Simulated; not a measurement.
**Collinear magnetic orders of MnO2 (Pyrolusite)**

Aim: find out whether MnO2 (Pyrolusite) carries moments, and which collinear order costs least.

Calculated with an electronic-structure code; PBEsol with U = 4 eV on Mn d; plane-wave spin-polarised DFT, collinear, default PAW files, self-consistent single point.

Experimental background.

For MnO2, rutile (bulk crystal), “Local electronic structure of dilute hydrogen in beta-MnO2” (2024, arxiv:2401.02109) quotes earlier work: moment (ordered Mn moment in helical phase) 2.34 μB [Earlier experimental value quoted in discussion; measurement temperature and sample not …].

Most raw output is cut from this account.

In doubt: warnings of the run leave room for a lower electronic state (step 2), so energies may not be the lowest and differences between runs may mislead.

## 1. The starting structure

It takes space group P4_2/mnm (No. 136, tetragonal). The conventional cell has a = 4.398 Å, b = 4.398 Å, c = 2.873 Å, α = 90.00°, β = 90.00°, γ = 90.00°. Nearest to Mn lie 6 O at 1.88 to 1.90 Å. O has 3 Mn at 1.88 to 1.90 Å nearest. Farther neighbours and most contacts between anions are not listed.

## 2. Order 1, typed as ferro ++

The density is converged from the given moments; the state reached depends on that start.

All moments start parallel, the simplest order.

Input file input.yaml:

```yaml
crystal:
  lattice:
    - [4.3983, 0.0, 0.0]
    - [0.0, 4.3983, 0.0]
    - [0.0, 0.0, 2.873]
  atoms:
    - { symbol: Mn, position: [0.0, 0.0, 0.0], spin: 4.5 }
    - { symbol: Mn, position: [0.5, 0.5, 0.5], spin: 4.5 }
    - { symbol: O, position: [0.30515, 0.30515, 0.0] }
    - { symbol: O, position: [0.19485, 0.80515, 0.5] }
    - { symbol: O, position: [0.69485, 0.69485, 0.0] }
    - { symbol: O, position: [0.80515, 0.19485, 0.5] }
magnetization:
  spin_polarized: true
kpoints:
  mp_grid: { grid: [8, 8, 10] }
hamiltonian:
  xc: pbesol
  hubbard:
    sites: [{ species: Mn, l: d, u_eff: 4.0 }]
    projectors: ortho-atomic
scf:
  occupations: { method: fermi_dirac, width: 0.05 }
checkpoint:
  write: ground.run
  compress: false
  write_wavefunctions: false
  write_every: 100000
```

Started as:

```bash
$ dft run input.yaml --threads 8 --pin off --max-ram 15360MiB --backend cpu --events-out ev --progress --plain --runs-dir out
```

Wall time 5.7 s (8 threads of Arm Neoverse V1, shared host); peak memory 0.67 GiB.

Site moment by atom:

```
atom  site moment (μB)
 Mn1              2.67
 Mn2              2.67
  O3             -0.06
  O4             -0.06
  O5             -0.06
  O6             -0.06
```

The run ends ferromagnetic, with moments up to 2.67 μB.

## 3. Order 2, typed as antiferro q=(0,1/2,1/2) +−+−

Wavevectors q are in fractions of the reciprocal vectors of the first cell as typed.

Now an order with opposed moments, at the same cutoff and smearing.

To compare like with like, the orbital state of the lowest run so far is carried over.

The cell is doubled to 12 atoms to hold this order.

Input file input.yaml:

```yaml
crystal:
  lattice:
    - [4.3983, 0.0, 0.0]
    - [0.0, 8.7966, 0.0]
    - [0.0, 4.3983, 2.873]
  atoms:
    - { symbol: Mn, position: [0.0, 0.0, 0.0], spin: 4.5 }
    - { symbol: Mn, position: [0.0, 0.5, 0.0], spin: -4.5 }
    - { symbol: Mn, position: [0.5, 0.0, 0.5], spin: 4.5 }
    - { symbol: Mn, position: [0.5, 0.5, 0.5], spin: -4.5 }
    - { symbol: O, position: [0.30515, 0.152575, 0.0] }
    - { symbol: O, position: [0.30515, 0.652575, 0.0] }
    - { symbol: O, position: [0.19485, 0.152575, 0.5] }
    - { symbol: O, position: [0.19485, 0.652575, 0.5] }
    - { symbol: O, position: [0.69485, 0.347425, 0.0] }
    - { symbol: O, position: [0.69485, 0.847425, 0.0] }
    - { symbol: O, position: [0.80515, 0.847425, 0.5] }
    - { symbol: O, position: [0.80515, 0.347425, 0.5] }
magnetization:
  spin_polarized: true
kpoints:
  mp_grid: { grid: [7, 6, 10] }
hamiltonian:
  xc: pbesol
  hubbard:
    occupation_matrices:
      a0_more:
        matrix:
          - [0.8699, 0.0, 0.0, 0.0, 0.1862]
          - [0.0, 0.7716, 0.2182, 0.0, 0.0]
          - [0.0, 0.2182, 0.7716, 0.0, 0.0]
          - [0.0, 0.0, 0.0, 0.9949, 0.0]
          - [0.1862, 0.0, 0.0, 0.0, 0.6844]
      a0_less:
        matrix:
          - [0.1566, 0.0, 0.0, 0.0, -0.1065]
          - [0.0, 0.2458, -0.1064, 0.0, 0.0]
          - [0.0, -0.1064, 0.2458, 0.0, 0.0]
          - [0.0, 0.0, 0.0, 0.1452, 0.0]
          - [-0.1065, 0.0, 0.0, 0.0, 0.2515]
      a1_more:
        matrix:
          - [0.8699, 0.0, 0.0, 0.0, -0.1862]
          - [0.0, 0.7716, -0.2182, 0.0, 0.0]
          - [0.0, -0.2182, 0.7716, 0.0, 0.0]
          - [0.0, 0.0, 0.0, 0.9949, 0.0]
          - [-0.1862, 0.0, 0.0, 0.0, 0.6844]
      a1_less:
        matrix:
          - [0.1566, 0.0, 0.0, 0.0, 0.1065]
          - [0.0, 0.2458, 0.1064, 0.0, 0.0]
          - [0.0, 0.1064, 0.2458, 0.0, 0.0]
          - [0.0, 0.0, 0.0, 0.1452, 0.0]
          - [0.1065, 0.0, 0.0, 0.0, 0.2515]
    sites:
      - { site: 0, l: d, u_eff: 4.0, starting_ns: [{ spin: up, occupation_matrix: a0_more }, { spin: down, occupation_matrix: a0_less }] }
      - { site: 1, l: d, u_eff: 4.0, starting_ns: [{ spin: up, occupation_matrix: a0_less }, { spin: down, occupation_matrix: a0_more }] }
      - { site: 2, l: d, u_eff: 4.0, starting_ns: [{ spin: up, occupation_matrix: a1_more }, { spin: down, occupation_matrix: a1_less }] }
      - { site: 3, l: d, u_eff: 4.0, starting_ns: [{ spin: up, occupation_matrix: a1_less }, { spin: down, occupation_matrix: a1_more }] }
    projectors: ortho-atomic
scf:
  occupations: { method: fermi_dirac, width: 0.05 }
  lower_state_search: "off"
checkpoint:
  write: ground.run
  compress: false
  write_wavefunctions: false
  write_every: 100000
```

Elapsed: 16 s, on 8 threads; peak memory 1.9 GiB.

Site moment by atom:

```
atom  site moment (μB)
 Mn1              2.57
 Mn2             -2.57
 Mn3              2.57
 Mn4             -2.57
  O5             -0.02
  O6              0.02
  O7             -0.02
  O8              0.02
  O9              0.02
 O10             -0.02
 O11             -0.02
 O12              0.02
```

The run ends antiferromagnetic, with moments up to 2.57 μB, 7.68 meV an atom below the first run in free energy.

## 4. Order 3, typed as antiferro +−

A self-consistent run from these starting moments shows which magnetic state they lead to.

To compare like with like, the orbital state of the lowest run so far is carried over.

Input file input.yaml:

```yaml
crystal:
  lattice:
    - [4.3983, 0.0, 0.0]
    - [0.0, 4.3983, 0.0]
    - [0.0, 0.0, 2.873]
  atoms:
    - { symbol: Mn, position: [0.0, 0.0, 0.0], spin: 4.5 }
    - { symbol: Mn, position: [0.5, 0.5, 0.5], spin: -4.5 }
    - { symbol: O, position: [0.30515, 0.30515, 0.0] }
    - { symbol: O, position: [0.19485, 0.80515, 0.5] }
    - { symbol: O, position: [0.69485, 0.69485, 0.0] }
    - { symbol: O, position: [0.80515, 0.19485, 0.5] }
magnetization:
  spin_polarized: true
kpoints:
  mp_grid: { grid: [8, 8, 10] }
hamiltonian:
  xc: pbesol
  hubbard:
    occupation_matrices:
      a0_more:
        matrix:
          - [0.8545, 0.0008, -0.0066, -0.0003, 0.2106]
          - [0.0008, 0.7679, 0.2206, 0.0007, 0.0064]
          - [-0.0066, 0.2206, 0.7697, -0.0001, 0.0032]
          - [-0.0003, 0.0007, -0.0001, 0.9925, 0.0001]
          - [0.2106, 0.0064, 0.0032, 0.0001, 0.6601]
      a0_less:
        matrix:
          - [0.1597, 0.0016, -0.0004, -0.0003, -0.1171]
          - [0.0016, 0.259, -0.0908, -0.0041, 0.0008]
          - [-0.0004, -0.0908, 0.2606, -0.0035, -0.0008]
          - [-0.0003, -0.0041, -0.0035, 0.1655, 0.0006]
          - [-0.1171, 0.0008, -0.0008, 0.0006, 0.2684]
      a1_more:
        matrix:
          - [0.8545, -0.0008, -0.0066, -0.0003, -0.2106]
          - [-0.0008, 0.7679, -0.2206, -0.0007, 0.0064]
          - [-0.0066, -0.2206, 0.7697, -0.0001, -0.0032]
          - [-0.0003, -0.0007, -0.0001, 0.9925, -0.0001]
          - [-0.2106, 0.0064, -0.0032, -0.0001, 0.6601]
      a1_less:
        matrix:
          - [0.1597, -0.0016, -0.0004, -0.0003, 0.1171]
          - [-0.0016, 0.259, 0.0908, 0.0041, 0.0008]
          - [-0.0004, 0.0908, 0.2606, -0.0035, 0.0008]
          - [-0.0003, 0.0041, -0.0035, 0.1655, -0.0006]
          - [0.1171, 0.0008, 0.0008, -0.0006, 0.2684]
    sites:
      - { site: 0, l: d, u_eff: 4.0, starting_ns: [{ spin: up, occupation_matrix: a0_more }, { spin: down, occupation_matrix: a0_less }] }
      - { site: 1, l: d, u_eff: 4.0, starting_ns: [{ spin: up, occupation_matrix: a1_less }, { spin: down, occupation_matrix: a1_more }] }
    projectors: ortho-atomic
scf:
  occupations: { method: fermi_dirac, width: 0.05 }
  lower_state_search: "off"
checkpoint:
  write: ground.run
  compress: false
  write_wavefunctions: false
  write_every: 100000
```

Elapsed: 15 s, on 8 threads; peak memory 1.3 GiB.

Site moment by atom:

```
atom  site moment (μB)
 Mn1              2.57
 Mn2             -2.57
  O3             -0.01
  O4              0.01
  O5             -0.01
  O6              0.01
```

The run ends antiferromagnetic, with moments up to 2.57 μB, 7.62 meV an atom below the first run in free energy.

## 5. Order 4, typed as antiferro q=(0,1/2,0) +−+−

The shells start from the occupation matrices of the lowest run so far, in the hope that the orders share one orbital state.

The cell is doubled to 12 atoms to hold this order.

Changes to input.yaml since step 4:

```diff
@@ -3,3 +3,3 @@
     - [4.3983, 0.0, 0.0]
-    - [0.0, 4.3983, 0.0]
+    - [0.0, 8.7966, 0.0]
     - [0.0, 0.0, 2.873]
@@ -7,7 +7,13 @@
     - { symbol: Mn, position: [0.0, 0.0, 0.0], spin: 4.5 }
-    - { symbol: Mn, position: [0.5, 0.5, 0.5], spin: -4.5 }
-    - { symbol: O, position: [0.30515, 0.30515, 0.0] }
-    - { symbol: O, position: [0.19485, 0.80515, 0.5] }
-    - { symbol: O, position: [0.69485, 0.69485, 0.0] }
-    - { symbol: O, position: [0.80515, 0.19485, 0.5] }
+    - { symbol: Mn, position: [0.0, 0.5, 0.0], spin: -4.5 }
+    - { symbol: Mn, position: [0.5, 0.25, 0.5], spin: 4.5 }
+    - { symbol: Mn, position: [0.5, 0.75, 0.5], spin: -4.5 }
+    - { symbol: O, position: [0.30515, 0.152575, 0.0] }
+    - { symbol: O, position: [0.30515, 0.652575, 0.0] }
+    - { symbol: O, position: [0.19485, 0.402575, 0.5] }
+    - { symbol: O, position: [0.19485, 0.902575, 0.5] }
+    - { symbol: O, position: [0.69485, 0.347425, 0.0] }
+    - { symbol: O, position: [0.69485, 0.847425, 0.0] }
+    - { symbol: O, position: [0.80515, 0.097425, 0.5] }
+    - { symbol: O, position: [0.80515, 0.597425, 0.5] }
 magnetization:
@@ -15,3 +21,3 @@
 kpoints:
-  mp_grid: { grid: [8, 8, 10] }
+  mp_grid: { grid: [8, 4, 10] }
 hamiltonian:
@@ -50,3 +56,5 @@
       - { site: 0, l: d, u_eff: 4.0, starting_ns: [{ spin: up, occupation_matrix: a0_more }, { spin: down, occupation_matrix: a0_less }] }
-      - { site: 1, l: d, u_eff: 4.0, starting_ns: [{ spin: up, occupation_matrix: a1_less }, { spin: down, occupation_matrix: a1_more }] }
+      - { site: 1, l: d, u_eff: 4.0, starting_ns: [{ spin: up, occupation_matrix: a0_less }, { spin: down, occupation_matrix: a0_more }] }
+      - { site: 2, l: d, u_eff: 4.0, starting_ns: [{ spin: up, occupation_matrix: a1_more }, { spin: down, occupation_matrix: a1_less }] }
+      - { site: 3, l: d, u_eff: 4.0, starting_ns: [{ spin: up, occupation_matrix: a1_less }, { spin: down, occupation_matrix: a1_more }] }
     projectors: ortho-atomic
```

Run time: 24 s. Hardware: 8 threads; peak memory 1.6 GiB.

The run ends antiferromagnetic, with moments up to 2.61 μB, 5.54 meV an atom below the first run in free energy.

## 6. Start 5: antiferro q=(1/2,1/2,1/2) +−+−

To compare like with like, the orbital state of the lowest run so far is carried over.

The cell is doubled to 12 atoms to hold this order.

This run holds the same structure in another cell (a 4.398 → 8.797 Å, b 8.797 → 6.220 Å, c 2.873 → 5.253 Å, α 90.0 → 53.7°, β 90.0 → 33.2°, γ 90.0 → 45.0°).

input.yaml, the sections that differ from step 5:

```yaml
crystal:
  lattice:
    - [8.7966, 0.0, 0.0]
    - [4.3983, 4.3983, 0.0]
    - [4.3983, 0.0, 2.873]
  atoms:
    - { symbol: Mn, position: [0.0, 0.0, 0.0], spin: 4.5 }
    - { symbol: Mn, position: [0.5, 0.0, 0.0], spin: -4.5 }
    - { symbol: Mn, position: [0.75, 0.5, 0.5], spin: 4.5 }
    - { symbol: Mn, position: [0.25, 0.5, 0.5], spin: -4.5 }
    - { symbol: O, position: [0.0, 0.30515, 0.0] }
    - { symbol: O, position: [0.5, 0.30515, 0.0] }
    - { symbol: O, position: [0.44485, 0.80515, 0.5] }
    - { symbol: O, position: [0.94485, 0.80515, 0.5] }
    - { symbol: O, position: [0.0, 0.69485, 0.0] }
    - { symbol: O, position: [0.5, 0.69485, 0.0] }
    - { symbol: O, position: [0.05515, 0.19485, 0.5] }
    - { symbol: O, position: [0.55515, 0.19485, 0.5] }
kpoints:
  mp_grid: { grid: [7, 7, 14] }
# magnetization, hamiltonian, scf, checkpoint: as in step 5
```

It took 40 s on 8 threads; peak memory 2.5 GiB.

The run ends antiferromagnetic, with moments up to 2.57 μB, 4.87 meV an atom below the first run in free energy.

## 7. Run 6 (antiferro q=(0,0,1/2) +−+−)

The shells start from the occupation matrices of the lowest run so far, in the hope that the orders share one orbital state.

The cell is doubled to 12 atoms to hold this order.

This run holds the same structure in another cell (a 8.797 → 4.398 Å, b 6.220 → 4.398 Å, c 5.253 → 5.746 Å, α 53.7 → 90.0°, β 33.2 → 90.0°, γ 45.0 → 90.0°).

input.yaml, the sections that differ from step 6:

```yaml
crystal:
  lattice:
    - [4.3983, 0.0, 0.0]
    - [0.0, 4.3983, 0.0]
    - [0.0, 0.0, 5.746]
  atoms:
    - { symbol: Mn, position: [0.0, 0.0, 0.0], spin: 4.5 }
    - { symbol: Mn, position: [0.0, 0.0, 0.5], spin: -4.5 }
    - { symbol: Mn, position: [0.5, 0.5, 0.25], spin: 4.5 }
    - { symbol: Mn, position: [0.5, 0.5, 0.75], spin: -4.5 }
    - { symbol: O, position: [0.30515, 0.30515, 0.0] }
    - { symbol: O, position: [0.30515, 0.30515, 0.5] }
    - { symbol: O, position: [0.19485, 0.80515, 0.25] }
    - { symbol: O, position: [0.19485, 0.80515, 0.75] }
    - { symbol: O, position: [0.69485, 0.69485, 0.0] }
    - { symbol: O, position: [0.69485, 0.69485, 0.5] }
    - { symbol: O, position: [0.80515, 0.19485, 0.25] }
    - { symbol: O, position: [0.80515, 0.19485, 0.75] }
kpoints:
  mp_grid: { grid: [8, 8, 5] }
# magnetization, hamiltonian, scf, checkpoint: as in step 6
```

Run time: 22 s. Hardware: 8 threads; peak memory 1.5 GiB.

The run ends antiferromagnetic, with moments up to 2.56 μB, 5.12 meV an atom below the first run in free energy.

## 8. Order 7, typed as ferro ++

An open shell under U can end in several orbital states, so this order is run again from the occupation matrices of the lowest run so far.

Changes to input.yaml since step 7:

```diff
@@ -4,16 +4,10 @@
     - [0.0, 4.3983, 0.0]
-    - [0.0, 0.0, 5.746]
+    - [0.0, 0.0, 2.873]
   atoms:
     - { symbol: Mn, position: [0.0, 0.0, 0.0], spin: 4.5 }
-    - { symbol: Mn, position: [0.0, 0.0, 0.5], spin: -4.5 }
-    - { symbol: Mn, position: [0.5, 0.5, 0.25], spin: 4.5 }
-    - { symbol: Mn, position: [0.5, 0.5, 0.75], spin: -4.5 }
+    - { symbol: Mn, position: [0.5, 0.5, 0.5], spin: 4.5 }
     - { symbol: O, position: [0.30515, 0.30515, 0.0] }
-    - { symbol: O, position: [0.30515, 0.30515, 0.5] }
-    - { symbol: O, position: [0.19485, 0.80515, 0.25] }
-    - { symbol: O, position: [0.19485, 0.80515, 0.75] }
+    - { symbol: O, position: [0.19485, 0.80515, 0.5] }
     - { symbol: O, position: [0.69485, 0.69485, 0.0] }
-    - { symbol: O, position: [0.69485, 0.69485, 0.5] }
-    - { symbol: O, position: [0.80515, 0.19485, 0.25] }
-    - { symbol: O, position: [0.80515, 0.19485, 0.75] }
+    - { symbol: O, position: [0.80515, 0.19485, 0.5] }
 magnetization:
@@ -21,3 +15,3 @@
 kpoints:
-  mp_grid: { grid: [8, 8, 5] }
+  mp_grid: { grid: [8, 8, 10] }
 hamiltonian:
@@ -56,5 +50,3 @@
       - { site: 0, l: d, u_eff: 4.0, starting_ns: [{ spin: up, occupation_matrix: a0_more }, { spin: down, occupation_matrix: a0_less }] }
-      - { site: 1, l: d, u_eff: 4.0, starting_ns: [{ spin: up, occupation_matrix: a0_less }, { spin: down, occupation_matrix: a0_more }] }
-      - { site: 2, l: d, u_eff: 4.0, starting_ns: [{ spin: up, occupation_matrix: a1_more }, { spin: down, occupation_matrix: a1_less }] }
-      - { site: 3, l: d, u_eff: 4.0, starting_ns: [{ spin: up, occupation_matrix: a1_less }, { spin: down, occupation_matrix: a1_more }] }
+      - { site: 1, l: d, u_eff: 4.0, starting_ns: [{ spin: up, occupation_matrix: a1_more }, { spin: down, occupation_matrix: a1_less }] }
     projectors: ortho-atomic
```

The job ended after 12 s (8 threads; peak memory 0.96 GiB).

The run ends ferromagnetic, with moments up to 2.67 μB.

It ends on the same state as the earlier run of this order.

## 9. Ranking

Lowest of the starts tried; no proof of the ground state. Ranking, by row:

```
                   typed order        final state  order kept  energy over the lowest (meV an atom)  energy (meV a magnetic atom)  largest moment (μB)  net moment (μB a cell)  atoms
  antiferro q=(0,1/2,1/2) +-+-  antiferromagnetic         yes                                     0                             0                2.574                       0     12
                  antiferro +-  antiferromagnetic         yes                                  0.06                         0.179                2.569                       0      6
    antiferro q=(0,1/2,0) +-+-  antiferromagnetic         yes                                 2.144                         6.433                2.606                       0     12
    antiferro q=(0,0,1/2) +-+-  antiferromagnetic         yes                                 2.561                         7.681                2.564                       0     12
antiferro q=(1/2,1/2,1/2) +-+-  antiferromagnetic         yes                                 2.809                         8.428                2.569                       0     12
                      ferro ++      ferromagnetic         yes                                 7.682                         23.05                2.672                   6.021      6
```

## 10. Summary of results

```
lowest state found                : antiferromagnetic (typed antiferro q=(0,1/2,1/2) +−+−)
largest site moment in that state : 2.57 μB
net moment a cell in that state   : 0 μB
next state                        : antiferromagnetic, 0.179 meV a magnetic atom higher
```

**Reading.** Of the runs that finished, the antiferromagnetic state from the start «antiferro q=(0,1/2,1/2) +−+−» lies lowest, with moments up to 2.57 μB, 0.18 meV a magnetic atom below the next, another antiferromagnetic state. The two lowest states lie so close that the mesh, the functional or spin–orbit coupling could swap them. The moments on Mn change by no more than 5 % between the orders, so they keep their size. These are free energies at a smearing of 0.05 eV; extrapolated to zero width the step to the next state is 0.230 meV a magnetic atom.

Caveats: The k meshes of the cells are not all equivalent, which blurs small differences. Only free energies at a smearing of 0.05 eV are compared; with states at the Fermi level the differences shift at zero width. Only 6 distinct end states were reached, which is no proof of the ground state: further patterns and wavevectors are not in the ranking. Computed site moments are spin alone, inside a sphere; measured ones hold the orbital part as well. The cell is a database entry; whether it is the phase that this substance takes at low temperature was not checked, so the results belong to this structure alone. The program's own search for lower states was off in the run that this rests on.

Comparison with the measured values:

```
        quantity  measured  PBEsol with U = 4 eV on Mn d
moment (Mn) (μB)      2.34                2.57 (+10.0 %)
```

Measured values from arxiv:2401.02109 (2024).

**Verdict.** The moment is off by +10.0 %. No cell relaxation is part of this session.

[Logs and program files are shortened in this print: banners, set-up blocks, solver, clock and traceback lines can be left out without a mark of their own.]

[Logs are printed without paths, hosts, clocks, repeated set-up lines and the standing remarks that a program may print on its own settings, such as how far it seeks lower states.]

[Hosts, paths, dates, database ids (printed as entryN), source tags and the programs' standing remarks are cut or masked in the printed files.]

[Where a cell is said to come from a database of computed structures, the database is the Materials Project.]
